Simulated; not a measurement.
# Polarisability and absorbance of two-dimensional CuS (model structure), part 2 of 2

Aim: how much light one layer of CuS (model structure) absorbs, and at which energies. The structure is a model built here, which may or may not match a known phase.

DFT, PBE, plane-wave PAW, default files, scalar-relativistic, independent-particle optical response without local fields.

So far: Set-up; Relaxation.

**3. Ground state and bands**

First the ground state: is it a metal or has it a gap?

This step: DFT, PBE, plane-wave PAW, default files, scalar-relativistic, ground state.

The cell differs from the one that the last finished run ended in (c 29.503 → 17.490 Å).

input.yaml reads:

```yaml
crystal:
  lattice:
    - [3.8687820824, 0.0, 0.0]
    - [0.0, 3.8687820824, 0.0]
    - [0.0, 0.0, 17.49]
  atoms:
    - { symbol: Cu, position: [0.5, 0.0, 0.5] }
    - { symbol: Cu, position: [0.0, 0.5, 0.5] }
    - { symbol: S, position: [0.0, 0.0, 0.5712728283] }
    - { symbol: S, position: [0.5, 0.5, 0.4287271717] }
kpoints:
  mp_grid: { grid: [7, 7, 1] }
  band_path:
    path: [[0.5, 0.5, 0.0], [0.0, 0.0, 0.0], [0.0, 0.5, 0.0], [0.5, 0.5, 0.0]]
    npoints: 20
scf:
  occupations: { method: fermi_dirac, width: 0.05 }
  n_extra_bands: 8
hamiltonian:
  xc: pbe
  pseudopotentials: { kind: paw }
output:
  forces: true
  stress: true
  populations: true
  write_bands: true
  write_density: true
  write_potential: true
  elf: true
  volumetric_format: npy
```

Launch:

```bash
$ dft run input.yaml --threads 4 --pin off --max-ram 8192MiB --backend cpu --events-out ev --progress --plain --runs-dir out
```

Numbers of over 12 decimals in the logs are rounded to 6 here.

Output:

```text
[...]
Crystal: 4 atoms, lattice volume = 261.781 Å³
Basis set: ecut = 420 eV, 5171 PW (Γ), exchange–correlation on 54×54×240 points (8 copies of the dense FFT grid, shifted against one another)
Bands: 33, of which v1, the nominal top of the filled ones, is band 25 counted from 1 (24 counted from 0)
Symmetry: 16 space group operations
[...]
k-points: 10 of 49
[...]
SCF iter   1: F=—  HF=-15054.638523 eV  |F-HF|=—  |Δ(HF+E_count)|=         —  Δρ=2.28e-3  dr2=1.01e-2  ethr=1.77e-3  ⟨swp⟩=8.4  Hψ=1754  notcnv=0  defer=9
[...]
SCF iter   9: F=-15054.635034 eV  HF=-15054.635034 eV  |F-HF|=2.40e-8  |Δ(HF+E_count)|=   9.78e-8  Δρ=4.08e-7  dr2=1.28e-9  ethr=2.00e-10  ⟨swp⟩=23.4  Hψ=2868  notcnv=0
SCF 1 converged in 9 iterations: F = -15054.635034 eV  dr2 = 1.28e-9
[...]
NSCF: frozen V_eff on 61 k-points
WARN: The output density's exchange-correlation potential varies sharply where the density is thin. Do not read a vacuum level from v_tot or v_xc, or from such a field of the output density. On a cell that repeats whose density bears no net charge and no dipole along the vacuum's axis use v_es (v_loc + v_h of the components); under efield.dipole_correction with no amplitude use v_es + v_field, which holds any externa [...]
SCF converged after 9 iterations
Free energy (F): -15054.635034 eV
[...]
Internal energy: -15054.602097 eV  (E = F + TS)
E sigma→0 (E₀):  -15054.618566 eV
Entropy (-TS):   -0.032937 eV (-8.234 meV/atom)
Fermi energy:    -1.986224 eV
[...]
--- Forces (eV/Å), atoms counted from 1 ---
  atom   1  Cu     0.00000000     0.00000000     0.00000000
  atom   2  Cu    -0.00000000     0.00000000     0.00000000
  atom   3  S      0.00000000     0.00000000     0.01545419
  atom   4  S      0.00000000     0.00000000    -0.01545419
  max |Σ_I F_I| component: 1.73e-18 eV/Å
--- Stress (GPa, compression-positive) ---
       -0.002723       0.000000       0.000000
        0.000000      -0.002723       0.000000
        0.000000       0.000000       0.023522
  P = ⅓ Tr σ = 0.0060 GPa (0.060 kbar)
--- Band table (eV; the first three rows and the last of 10) ---
  k-point 0: bands = [... 21 lower, -3.5786, -3.5786, -1.6354, -1.3704, -1.3704, 1.4766, 2.1849, 2.1925, ... 4 higher]
  k-point 1: bands = [... 21 lower, -3.8014, -3.2448, -1.7161, -1.6762, -1.4137, 1.9220, 2.2154, 3.1347, ... 4 higher]
  k-point 2: bands = [... 21 lower, -4.0106, -2.7592, -2.1469, -1.8453, -1.5606, 2.2703, 2.6366, 3.9106, ... 4 higher]
  k-point 9: bands = [... 21 lower, -4.4158, -3.4724, -3.4573, -3.3095, -3.2943, 3.2273, 3.3697, 4.3013, ... 4 higher]
--- Löwdin populations: 4 sites ---
  site symbol       q [e]
     0     Cu     18.2370
     1     Cu     18.2370
     2      S      6.5616
     3      S      6.5616
  spilling = 0.008057 (of n_electrons = 50.000000)
```

Run time: 2.5 s. Hardware: 4 threads of Intel Xeon 6975P-C (Granite Rapids), shared host; peak memory 0.71 GiB.

In the SCF lines HF is the Harris–Foulkes energy and dr2 the Hartree energy of the density residual, in eV; the loop may stop once dr2 is under the threshold and the program's other checks hold. Hψ counts applications of the Hamiltonian.

Read-outs, printed or worked out from the files:

* free energy: -15054.6350 eV
* Fermi energy: -1.986 eV
* electrons: 50
* symmetry operations: 16
* gap on the path: 0 eV

There are states at the Fermi level within the smearing, so the occupations stay smeared and the carriers get a Drude term. The cell is left with forces up to 0.02 eV/Å after its relaxation.

The electronic bands at the labelled points (eV, zero at the Fermi level; # counts the bands kept):

```csv
point,#13,#14,#15,#16,#17,#18,#19,#20
M,-1.63,-1.63,-1.49,-1.49,5.22,5.22,6.27,6.27
halfway,-1.43,-0.45,-0.29,-0.13,5.34,5.87,6.17,6.43
Γ,-1.59,0.35,0.62,0.62,3.46,4.17,4.18,5.52
halfway,-0.90,-0.08,0.20,0.47,4.24,4.47,5.79,6.06
X,-0.21,-0.21,-0.05,-0.05,4.59,4.59,7.07,7.07
halfway,-1.04,-1.04,-0.70,-0.70,5.72,5.72,6.07,6.07
M,-1.63,-1.63,-1.49,-1.49,5.22,5.22,6.27,6.27
```

Valence density in the ca plane at fractional y = 0.000, with atoms of Cu and S within 0.2 Å of it. It is the smooth field of the valence electrons, not physical close to the nuclei.

Ten steps, logarithmic in the rise over the least value, from '0' (0 e/Å³) to '9' (48 e/Å³), each cell a mean:
```
00000000000000000000001221210000000000000000
00000000000000000000001122110000000000000000
00000000000000000000123211000000000000000000
00000000000000000000378510000000000000000000
00000000000000000000389610000000000000000000
00000000000000000000256310000000000000000000
00000000000000000000011111100000000000000000
00000000000000000000001122210000000000000000
00000000000000000000001221220000000000000000
```
Atoms in or near the plane, at fractional coordinates: Cu at (0.50, 0.50), S at (0.57, 0.00).

Electrostatic potential energy in the ca plane at fractional y = 0.000, with atoms of Cu and S within 0.2 Å of it. With pseudopotentials it is smooth inside the atoms' cores, unlike the true potential.

Ten even steps from '0' (-39 eV) to '9' (4 eV), each cell a mean:
```
99999999999999999999998400069999999999999999
99999999999999999999988743589999999999999999
99999999999999999999743578999999999999999999
99999999999999999998300069999999999999999999
99999999999999999998200069999999999999999999
99999999999999999998510279999999999999999999
99999999999999999999876776899999999999999999
99999999999999999999998610279999999999999999
99999999999999999999998302059999999999999999
```
Atoms in or near the plane, at fractional coordinates: Cu at (0.50, 0.50), S at (0.57, 0.00).

**4. Spectrum**

The spectrum is a sum over vertical transitions between filled and empty bands at the fixed density, so many empty bands are needed.

This step: DFT, PBE, plane-wave PAW, default files, scalar-relativistic, independent-particle optical response without local fields.

input.yaml, the sections that differ from step 3:

```yaml
kpoints:
  mp_grid: { grid: [9, 9, 1] }
scf:
  occupations: { method: fermi_dirac, width: 0.05 }
output:
  optics:
    e_range: [0, 15]
    de: 0.05
    sigma: 0.15
    drude_damping: 0.03
    nscf_kmesh: { grid: [16, 16, 1] }
    bands: { spectra_wanted_up_to: 15 }
# crystal, hamiltonian: as in step 3
```

Output:

```text
[...]
Crystal: 4 atoms, lattice volume = 261.781 Å³
Basis set: ecut = 420 eV, 5171 PW (Γ)
Bands: 30, of which v1, the nominal top of the filled ones, is band 25 counted from 1 (24 counted from 0)
Symmetry: 16 space group operations
[...]
k-points: 15 of 81
[...]
SCF iter   1: F=—  HF=-15054.636816 eV  |F-HF|=—  |Δ(HF+E_count)|=         —  Δρ=2.50e-3  dr2=1.13e-2  ethr=1.77e-3  ⟨swp⟩=10.3  Hψ=2530  notcnv=0
[...]
SCF iter  12: F=-15054.632642 eV  HF=-15054.632642 eV  |F-HF|=4.37e-11  |Δ(HF+E_count)|=  5.46e-12  Δρ=4.31e-8  dr2=3.94e-12  ethr=1.00e-12  ⟨swp⟩=3.9  Hψ=1197  notcnv=0
SCF 1 converged in 12 iterations: F = -15054.632642 eV  dr2 = 3.94e-12
[...]
WARN: output.optics: on 8 of the rows wanted, those up to 15.000 eV, the energy-loss function is not bounded in the bands left out, and is left empty along some axis. In full: what the bands over the 80 summed would add to eps1, eps2 and the energy-loss function is held between a lower and an upper bound (11 Lanczos steps). eps1, eps2 and their loss function (loss_summed_bands) are given on every row as the summed ba [...]
SCF converged after 12 iterations
Free energy (F): -15054.632642 eV
[...]
Internal energy: -15054.596809 eV  (E = F + TS)
E sigma→0 (E₀):  -15054.614726 eV
Entropy (-TS):   -0.035833 eV (-8.958 meV/atom)
Fermi energy:    -2.001664 eV
[...]
--- Band table (eV; the first three rows and the last of 15) ---
  k-point 0: bands = [... 21 lower, -3.5733, -3.5733, -1.6353, -1.3657, -1.3657, 1.4791, 2.1873, 2.1972, ... 1 higher]
  k-point 1: bands = [... 21 lower, -3.7692, -3.3385, -1.6578, -1.5970, -1.3916, 1.7700, 2.2095, 2.7900, ... 1 higher]
  k-point 2: bands = [... 21 lower, -3.8966, -2.9778, -1.9849, -1.7525, -1.4758, 2.2446, 2.3435, 3.7383, ... 1 higher]
  k-point 14: bands = [... 21 lower, -4.4080, -3.5126, -3.4722, -3.4111, -3.3592, 3.2308, 3.3210, 4.2952, ... 1 higher]
```

The job ended after 26 s (4 threads; peak memory 1.8 GiB; 98 s of CPU time).

This step gave:

```
strongest absorbance peak                           : 6.493 eV
peak absorbance                                     : 15.50 %
bands summed                                        : 80
spectra valid up to                                 : 20.88 eV
program's estimate of the k-sum error in Im epsilon : 0.29 %
electrons in the f-sum                              : 17.63
```

The absorbance of the free sheet, E ∥ x or y by photon energy; read off at these points:

```csv
photon energy (eV),"absorbance of the free sheet, E ∥ x or y (%)"
0.50,0.916
1.00,0.210
1.50,0.129
2.00,2.38
2.35,4.40
2.50,3.68
3.00,1.32
3.50,0.539
4.00,2.70
4.10,3.22
4.50,1.60
5.00,6.01
5.50,5.92
6.00,6.31
6.50,15.5
7.00,9.00
7.50,7.14
8.00,11.1
8.50,15.2
9.00,14.6
9.50,12.5
10.00,8.06
10.50,4.52
11.00,5.82
11.15,6.82
11.50,5.44
12.00,4.77
12.50,4.39
13.00,4.07
13.50,3.96
14.00,3.85
14.50,3.45
15.00,3.39
```

The Im polarisability per area, E ∥ x or y has structure finer than the step of the table below, so its rows give means over 0.5 eV, whole bins alone (the curve runs from 0.3 to 15 eV). Peaks (eV: height): 2.35: 3.08, 4.10: 1.27, 6.50: 4.47, 8.50: 3.33, 11.15: 1.03.

Im polarisability per area, E ∥ x or y against photon energy; means over each step:

photon energy (eV), Im polarisability per area, E ∥ x or y (Å) and a bar:
```
      1.0        0.4 ##
      1.5        0.2 
      2.0        1.7 #############
      2.5        2.6 ####################
      3.0        0.9 ######
      3.5        0.2 #
      4.0        0.9 ######
      4.5        0.9 ######
      5.0        2.0 ###############
      5.5        1.9 ##############
      6.0        2.0 ###############
      6.5        3.8 ##############################
      7.0        2.3 ##################
      7.5        1.6 ############
      8.0        2.3 ##################
      8.5        3.2 #########################
      9.0        2.9 ######################
      9.5        2.3 #################
     10.0        1.4 ##########
     10.5        0.7 #####
     11.0        0.8 #####
     11.5        0.8 #####
     12.0        0.6 ####
     12.5        0.6 ###
     13.0        0.5 ###
     13.5        0.5 ###
     14.0        0.4 ##
     14.5        0.4 ##
```

Table of Re polarisability per area, E ∥ x or y by photon energy:

```csv
photon energy (eV),"Re polarisability per area, E ∥ x or y (Å)"
0.5,-33.3
1.0,-6.42
1.5,-1.10
2.0,1.52
2.5,-0.209
3.0,-0.825
3.5,0.876
4.0,1.80
4.5,2.13
5.0,1.83
5.5,1.35
6.0,1.99
6.5,0.793
7.0,-0.315
7.5,-0.0366
8.0,1.21
8.5,-0.0627
9.0,-0.851
9.5,-1.61
10.0,-1.65
10.5,-1.52
11.0,-0.702
11.5,-1.01
12.0,-0.834
12.5,-0.837
13.0,-0.732
13.5,-0.651
14.0,-0.698
14.5,-0.574
15.0,-0.605
```

**5. What came out**

```json
{
  "gap on the path": "0 eV",
  "strongest absorbance peak": "6.49 eV",
  "peak absorbance": "15.5 %"
}
```

What this shows: At this level (PBE, independent particles) the CuS sheet is metallic or nearly so and absorbs 3.9 % of green light at normal incidence. In the base run the highest peak of the absorbance, the carriers’ rise at the lowest energies apart, is 15.5 % of normally incident light, at 6.49 eV (E ∥ x, up to 15 eV). The carriers' damping of 0.03 eV is typed, not computed; it shapes the response at the lowest energies. The run has no spin polarisation; magnetic order or correlation, untested here, could change the spectrum. In the base run the cell is 17.5 Å high, and the in-plane polarisability is (ε − 1) times that height over 4π; a run in another cell uses its own height. The Fermi-Dirac width of 0.05 eV acts as an electron temperature of 580 K in the carriers' term.

[Logs are printed without paths, hosts, clocks, repeated set-up lines and the standing remarks that a program may print on its own settings, such as how far it seeks lower states.]

[Hosts, paths, dates, database ids (printed as entryN), source tags and the programs' standing remarks are cut or masked in the printed files.]
